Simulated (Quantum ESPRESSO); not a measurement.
# KClO3: valence-band photoemission, part 10 of 11

What would valence photoemission of KClO3 look like, and what sets its shape?

Quantum ESPRESSO 7.5; DFT, PBEsol, plane waves, ultrasoft GBRV pseudopotentials, scalar-relativistic (the session's first sound run).

So far. Step 9 (With LDA: bands): At this level the gap is 5.07 eV on the path. Step 10 (Other settings: self-consistent run: ecutrho = 320.0 …): Against step 2 (now other density grid and other mixing), the free energy moves by -0.1 meV an atom and the gap on the k-mesh stays at 5.14 eV.

## Step 11: Other settings: levels for the DOS: ecutrho = 320.0, mixing_beta = 0.7 and mixing_mode = "TF"

Level of this step: DFT, PBEsol, plane waves, ultrasoft GBRV pseudopotentials, scalar-relativistic; changed: ecutrho = 320.0, mixing_beta = 0.7, mixing_mode = "TF" (Quantum ESPRESSO).

The levels for the density of states are solved on the fixed potential, without another SCF cycle.

Contents of nscf.in:

```
&control
  calculation = 'nscf'
  prefix = 'pes'
  outdir = './tmp'
  pseudo_dir = './pp'
  verbosity = 'high'
/
&system
  ibrav = 0
  nat = 5
  ntyp = 3
  ecutwfc = 40.0
  ecutrho = 320.0
  occupations = 'smearing'
  nbnd = 31
  smearing = 'fd'
  degauss = 0.00147
/
&electrons
  conv_thr = 3e-08
  mixing_beta = 0.7
  electron_maxstep = 120
  mixing_mode = 'TF'
  diago_full_acc = .true.
  mixing_ndim = 8
/
ATOMIC_SPECIES
K 39.0983 k_pbesol_v1.4.uspp.F.UPF
Cl 35.4500 cl_pbesol_v1.4.uspp.F.UPF
O 15.9990 o_pbesol_v1.2.uspp.F.UPF
CELL_PARAMETERS angstrom
 2.912008200 1.681248718 3.034903401
 -2.912008200 1.681248718 3.034903401
 0.000000000 -3.362497436 3.034903401
ATOMIC_POSITIONS crystal
K 0.981463000 0.981463000 0.981463000
Cl 0.489136000 0.489136000 0.489136000
O 0.412752000 0.412752000 0.828861000
O 0.412752000 0.828861000 0.412752000
O 0.828861000 0.412752000 0.412752000
K_POINTS automatic
10 10 10 0 0 0
```

Started as:

```sh
OMP_NUM_THREADS=1 mpirun -n 4 pw.x -nk 4 -in nscf.in > nscf.out
```

Output:

```text
[banner, memory and clock lines left out]
Program PWSCF v.7.5 starts

          URL

     Atomic positions and unit cell read from directory:
     ./tmp/pes.save/

     Message from routine setup:
     using ibrav=0 with symmetry is DISCOURAGED, use correct ibrav instead

     G-vector sticks info

     bravais-lattice index     =            0
     lattice parameter (alat)  =       8.5597  a.u.
     unit-cell volume          =     601.6131 (a.u.)^3
     number of atoms/cell      =            5
     number of atomic types    =            3
     number of electrons       =        34.00
     number of Kohn-Sham states=           31
     kinetic-energy cutoff     =      40.0000  Ry
     charge density cutoff     =     320.0000  Ry
     Exchange-correlation= SLA  PW   PSX  PSC
                           (   1   4  10   8   0   0   0)

     celldm(1)=   8.559652  celldm(2)=   0.000000  celldm(3)=   0.000000
     celldm(4)=   0.000000  celldm(5)=   0.000000  celldm(6)=   0.000000

     crystal axes: (cart. coord. in units of alat)
               a(1) = (   0.642888   0.371172   0.670020 )
               a(2) = (  -0.642888   0.371172   0.670020 )
               a(3) = (   0.000000  -0.742343   0.670020 )

     reciprocal axes: (cart. coord. in units 2 pi/alat)
               b(1) = (  0.777740  0.449029  0.497498 )
               b(2) = ( -0.777740  0.449029  0.497498 )
               b(3) = (  0.000000 -0.898057  0.497498 )

     PseudoPot. # 1 for K  read from file:
     ./pp/k_pbesol_v1.4.uspp.F.UPF
     Pseudo is Ultrasoft + core correction, Zval =  9.0
     Generated by new atomic code, or converted to UPF format
     Using radial grid of  841 points,  6 beta functions with:
                l(1) =   0
                l(2) =   0
                l(3) =   1
                l(4) =   1
                l(5) =   2
                l(6) =   2
     Q(r) pseudized with  6 coefficients,  rinner =    1.500   1.500   1.500
                                                       1.500   1.500

     PseudoPot. # 2 for Cl read from file:
     ./pp/cl_pbesol_v1.4.uspp.F.UPF
     Pseudo is Ultrasoft + core correction, Zval =  7.0
     Generated by new atomic code, or converted to UPF format
     Using radial grid of  909 points,  6 beta functions with:
                l(1) =   0
                l(2) =   0
                l(3) =   1
                l(4) =   1
                l(5) =   2
                l(6) =   2
     Q(r) pseudized with  8 coefficients,  rinner =    1.300   1.300   1.300
                                                       1.300   1.300

     PseudoPot. # 3 for O  read from file:
     ./pp/o_pbesol_v1.2.uspp.F.UPF
     Pseudo is Ultrasoft + core correction, Zval =  6.0
     Generated by new atomic code, or converted to UPF format
     Using radial grid of  737 points,  5 beta functions with:
                l(1) =   0
                l(2) =   0
                l(3) =   1
                l(4) =   1
                l(5) =   2
     Q(r) pseudized with  8 coefficients,  rinner =    0.900   0.900   0.900
                                                       0.900   0.900

     atomic species   valence    mass     pseudopotential
     K                 9.00    39.09830     K ( 1.00)
     Cl                7.00    35.45000     Cl( 1.00)
     O                 6.00    15.99900     O ( 1.00)

      6 Sym. Ops. (no inversion) found

                                    s                        frac. trans.

      isym =  1     identity

 cryst.   s( 1) = (     1          0          0      )
                  (     0          1          0      )
                  (     0          0          1      )

 cart.    s( 1) = (  1.0000000  0.0000000  0.0000000 )
                  (  0.0000000  1.0000000  0.0000000 )
                  (  0.0000000 -0.0000000  1.0000000 )

      isym =  2     120 deg rotation - cryst. axis [0,0,1]

 cryst.   s( 2) = (     0          1          0      )
                  (     0          0          1      )
                  (     1          0          0      )

 cart.    s( 2) = ( -0.5000000 -0.8660254 -0.0000000 )
                  (  0.8660254 -0.5000000 -0.0000000 )
                  (  0.0000000  0.0000000  1.0000000 )

      isym =  3     120 deg rotation - cryst. axis [0,0,-1]

 cryst.   s( 3) = (     0          0          1      )
                  (     1          0          0      )
                  (     0          1          0      )

 cart.    s( 3) = ( -0.5000000  0.8660254  0.0000000 )
                  ( -0.8660254 -0.5000000 -0.0000000 )
                  ( -0.0000000  0.0000000  1.0000000 )

      isym =  4     inv. 180 deg rotation - cart. axis [1,0,0]

 cryst.   s( 4) = (     0          1          0      )
                  (     1          0          0      )
                  (     0          0          1      )

 cart.    s( 4) = ( -1.0000000  0.0000000  0.0000000 )
                  ( -0.0000000  1.0000000  0.0000000 )
                  ( -0.0000000 -0.0000000  1.0000000 )

      isym =  5     inv. 180 deg rotation - cryst. axis [0,1,0]

 cryst.   s( 5) = (     1          0          0      )
                  (     0          0          1      )
                  (     0          1          0      )

 cart.    s( 5) = (  0.5000000  0.8660254  0.0000000 )
                  (  0.8660254 -0.5000000 -0.0000000 )
                  (  0.0000000  0.0000000  1.0000000 )

      isym =  6     inv. 180 deg rotation - cryst. axis [1,1,0]

 cryst.   s( 6) = (     0          0          1      )
                  (     0          1          0      )
                  (     1          0          0      )

 cart.    s( 6) = (  0.5000000 -0.8660254 -0.0000000 )
                  ( -0.8660254 -0.5000000 -0.0000000 )
                  ( -0.0000000  0.0000000  1.0000000 )

   Cartesian axes

     site n.     atom                  positions (alat units)
         1        K      tau(   1) = (   0.0000000  -0.0000000   1.9727990  )
         2        Cl     tau(   2) = (   0.0000000   0.0000000   0.9831924  )
         3        O      tau(   3) = (   0.0000000  -0.3088957   1.1084573  )
         4        O      tau(   4) = (  -0.2675115   0.1544478   1.1084573  )
         5        O      tau(   5) = (   0.2675115   0.1544478   1.1084573  )

   Crystallographic axes

     site n.     atom                  positions (cryst. coord.)
         1        K      tau(   1) = (  0.9814630  0.9814630  0.9814630  )
         2        Cl     tau(   2) = (  0.4891360  0.4891360  0.4891360  )
         3        O      tau(   3) = (  0.4127520  0.4127520  0.8288610  )
         4        O      tau(   4) = (  0.4127520  0.8288610  0.4127520  )
[...]
k = 0.0000-0.2694 0.2985 (  2571 PWs)   bands (ev):

[...]
k = 0.0000 0.5388-0.1492 (  2578 PWs)   bands (ev):

[...]
k = 0.0000 0.4490-0.0995 (  2585 PWs)   bands (ev):

[...]
k = 0.0000 0.3592-0.0497 (  2572 PWs)   bands (ev):

[...]
k = 0.0000 0.2694 0.0000 (  2577 PWs)   bands (ev):

[...]
k = 0.0000 0.1796 0.0497 (  2578 PWs)   bands (ev):

[...]
k =-0.0778-0.0449 0.2487 (  2570 PWs)   bands (ev):

[...]
k =-0.0778-0.1347 0.2985 (  2567 PWs)   bands (ev):

[...]
k =-0.0778-0.2245 0.3482 (  2570 PWs)   bands (ev):

[...]
k =-0.0778 0.5837-0.0995 (  2578 PWs)   bands (ev):

[...]
k =-0.0778 0.4939-0.0497 (  2572 PWs)   bands (ev):

[...]
k =-0.0778 0.4041 0.0000 (  2572 PWs)   bands (ev):

[...]
k =-0.0778 0.3143 0.0497 (  2576 PWs)   bands (ev):

[...]
k =-0.0778 0.2245 0.0995 (  2577 PWs)   bands (ev):

[...]
k =-0.1555-0.0898 0.3482 (  2567 PWs)   bands (ev):

[...]
k =-0.1555-0.1796 0.3980 (  2564 PWs)   bands (ev):

[...]
k =-0.1555 0.6286-0.0497 (  2569 PWs)   bands (ev):

[...]
k =-0.1555 0.5388 0.0000 (  2572 PWs)   bands (ev):

[...]
k =-0.1555 0.4490 0.0497 (  2577 PWs)   bands (ev):

[...]
k =-0.1555 0.3592 0.0995 (  2579 PWs)   bands (ev):

[...]
k =-0.1555 0.2694 0.1492 (  2576 PWs)   bands (ev):

[...]
k =-0.2333-0.1347 0.4477 (  2568 PWs)   bands (ev):

[...]
k =-0.2333 0.6735 0.0000 (  2569 PWs)   bands (ev):

[...]
k =-0.2333 0.5837 0.0497 (  2566 PWs)   bands (ev):

[...]
k =-0.2333 0.4939 0.0995 (  2572 PWs)   bands (ev):

[...]
k =-0.2333 0.4041 0.1492 (  2577 PWs)   bands (ev):

[...]
k =-0.2333 0.3143 0.1990 (  2582 PWs)   bands (ev):

[...]
k = 0.4666 0.2694-0.4477 (  2555 PWs)   bands (ev):

[...]
k = 0.4666 0.1796-0.3980 (  2562 PWs)   bands (ev):

[...]
k = 0.4666 0.0898-0.3482 (  2565 PWs)   bands (ev):

[...]
k = 0.4666-0.0000-0.2985 (  2575 PWs)   bands (ev):

[...]
k = 0.4666-0.0898-0.2487 (  2568 PWs)   bands (ev):

[...]
k = 0.3889 0.2245-0.3482 (  2568 PWs)   bands (ev):

[...]
k = 0.3889 0.1347-0.2985 (  2571 PWs)   bands (ev):

[...]
k = 0.3889 0.0449-0.2487 (  2576 PWs)   bands (ev):

[...]
k = 0.3111 0.1796-0.2487 (  2574 PWs)   bands (ev):

[...]
k = 0.3111 0.0898-0.1990 (  2580 PWs)   bands (ev):

[...]
k = 0.2333 0.1347-0.1492 (  2583 PWs)   bands (ev):

[...]
k = 0.0000 0.0000 0.2985 (  2573 PWs)   bands (ev):

[...]
k = 0.0000-0.0898 0.3482 (  2556 PWs)   bands (ev):

[...]
k = 0.0000-0.1796 0.3980 (  2569 PWs)   bands (ev):

[...]
k = 0.0000 0.6286-0.0497 (  2573 PWs)   bands (ev):

[...]
k = 0.0000 0.5388 0.0000 (  2578 PWs)   bands (ev):

[...]
k = 0.0000 0.4490 0.0497 (  2571 PWs)   bands (ev):

[...]
k = 0.0000 0.3592 0.0995 (  2588 PWs)   bands (ev):

[...]
k =-0.0778-0.0449 0.3980 (  2563 PWs)   bands (ev):

[...]
k =-0.0778-0.1347 0.4477 (  2563 PWs)   bands (ev):

[...]
k =-0.0778 0.6735 0.0000 (  2568 PWs)   bands (ev):

[...]
k =-0.1555-0.0898 0.4975 (  2566 PWs)   bands (ev):

[...]
k =-0.1555 0.5388 0.1492 (  2566 PWs)   bands (ev):

[...]
k =-0.1555 0.4490 0.1990 (  2572 PWs)   bands (ev):

[...]
k = 0.5444 0.3143-0.3980 (  2561 PWs)   bands (ev):

[...]
k = 0.3889 0.2245-0.1990 (  2575 PWs)   bands (ev):

[...]
k =-0.0000-0.0000 0.4477 (  2550 PWs)   bands (ev):

[...]
k =-0.0000-0.0898 0.4975 (  2555 PWs)   bands (ev):

[...]
k =-0.0000 0.7184 0.0497 (  2575 PWs)   bands (ev):

[...]
k =-0.0000 0.6286 0.0995 (  2575 PWs)   bands (ev):

[...]
k =-0.0000 0.5388 0.1492 (  2564 PWs)   bands (ev):

[...]
k =-0.0778-0.0449 0.5472 (  2561 PWs)   bands (ev):

[...]
k =-0.0778 0.7633 0.0995 (  2564 PWs)   bands (ev):

[...]
k =-0.0778 0.6735 0.1492 (  2563 PWs)   bands (ev):

[...]
k =-0.0778 0.5837 0.1990 (  2559 PWs)   bands (ev):

[...]
k = 0.6222 0.3592-0.3482 (  2556 PWs)   bands (ev):

[...]
k = 0.6222 0.2694-0.2985 (  2553 PWs)   bands (ev):

[...]
k = 0.6222 0.1796-0.2487 (  2562 PWs)   bands (ev):

[...]
occupation numbers
[...]
k = 0.5444 0.3143-0.2487 (  2540 PWs)   bands (ev):

[...]
occupation numbers
[...]
k = 0.0000 0.0000 0.5970 (  2550 PWs)   bands (ev):

[...]
occupation numbers
[...]
k = 0.0000 0.8083 0.1492 (  2555 PWs)   bands (ev):

[...]
occupation numbers
[...]
k = 0.0000 0.7184 0.1990 (  2550 PWs)   bands (ev):

[...]
12.7859  12.9742  13.4344  14.0399  14.3111  14.9996  16.6183

     occupation numbers
[...]
0.0000   0.0000   0.0000   0.0000   0.0000   0.0000   0.0000

          k = 0.7000 0.4041-0.2985 (  2560 PWs)   bands (ev):

[...]
12.9621  13.2939  13.6255  13.7166  13.9882  14.7771  16.5688

     occupation numbers
[...]
0.0000   0.0000   0.0000   0.0000   0.0000   0.0000   0.0000

          k = 0.7000 0.3143-0.2487 (  2564 PWs)   bands (ev):

[...]
12.9260  13.0780  13.5669  13.8169  14.1291  14.9324  16.6305

     occupation numbers
[...]
1.0000   1.0000   1.0000   1.0000   1.0000   1.0000   1.0000   1.0000
     1.0000   0.0000   0.0000   0.0000   0.0000   0.0000   0.0000   0.0000
     0.0000   0.0000   0.0000   0.0000   0.0000   0.0000   0.0000

          k = 0.0000 0.0000-0.7462 (  2556 PWs)   bands (ev):

   -25.4300 -21.8483 -16.7966 -16.7966  -9.2956  -9.0280  -9.0280  -8.7418
    -4.4908  -4.1543  -4.1543  -0.6912  -0.6912   0.9426   0.9426   1.8217
     2.1019   7.2429   7.2429   7.9854  10.4367  11.3753  12.0633  12.0633
    13.3051  13.3051  13.5471  13.7724  13.7724  14.5250  16.5458

     occupation numbers
     1.0000   1.0000   1.0000   1.0000   1.0000   1.0000   1.0000   1.0000
     1.0000   1.0000   1.0000   1.0000   1.0000   1.0000   1.0000   1.0000
     1.0000   0.0000   0.0000   0.0000   0.0000   0.0000   0.0000   0.0000
     0.0000   0.0000   0.0000   0.0000   0.0000   0.0000   0.0000

     the Fermi energy is     6.7284 ev
     (compare with:     6.7657 eV, computed in scf)

     XML data file, pseudopotentials, collected wavefunctions

                                        0.00s GPU  (    2329 calls)
```

Run time: 78 s. Hardware: 4 MPI ranks of Arm Neoverse V1, shared host.

Numbers from this step:

```
Fermi energy : 6.728 eV
```

[end of part 10 of 11]

[Logs are printed without paths, hosts, clocks, repeated set-up lines and the standing remarks that a program may print on its own settings, such as how far it seeks lower states.]

[Hosts, paths, dates, database ids (printed as entryN), source tags and the programs' standing remarks are cut or masked in the printed files.]

[Maps of the electrostatic potential energy from the unnamed code leave out the sawtooth potential of an applied field or a dipole correction, so their vacuum need not be flat; work functions include it.]

[Peak lists hold at most the 14 tallest peaks of each spectrum; further lines can be left out.]
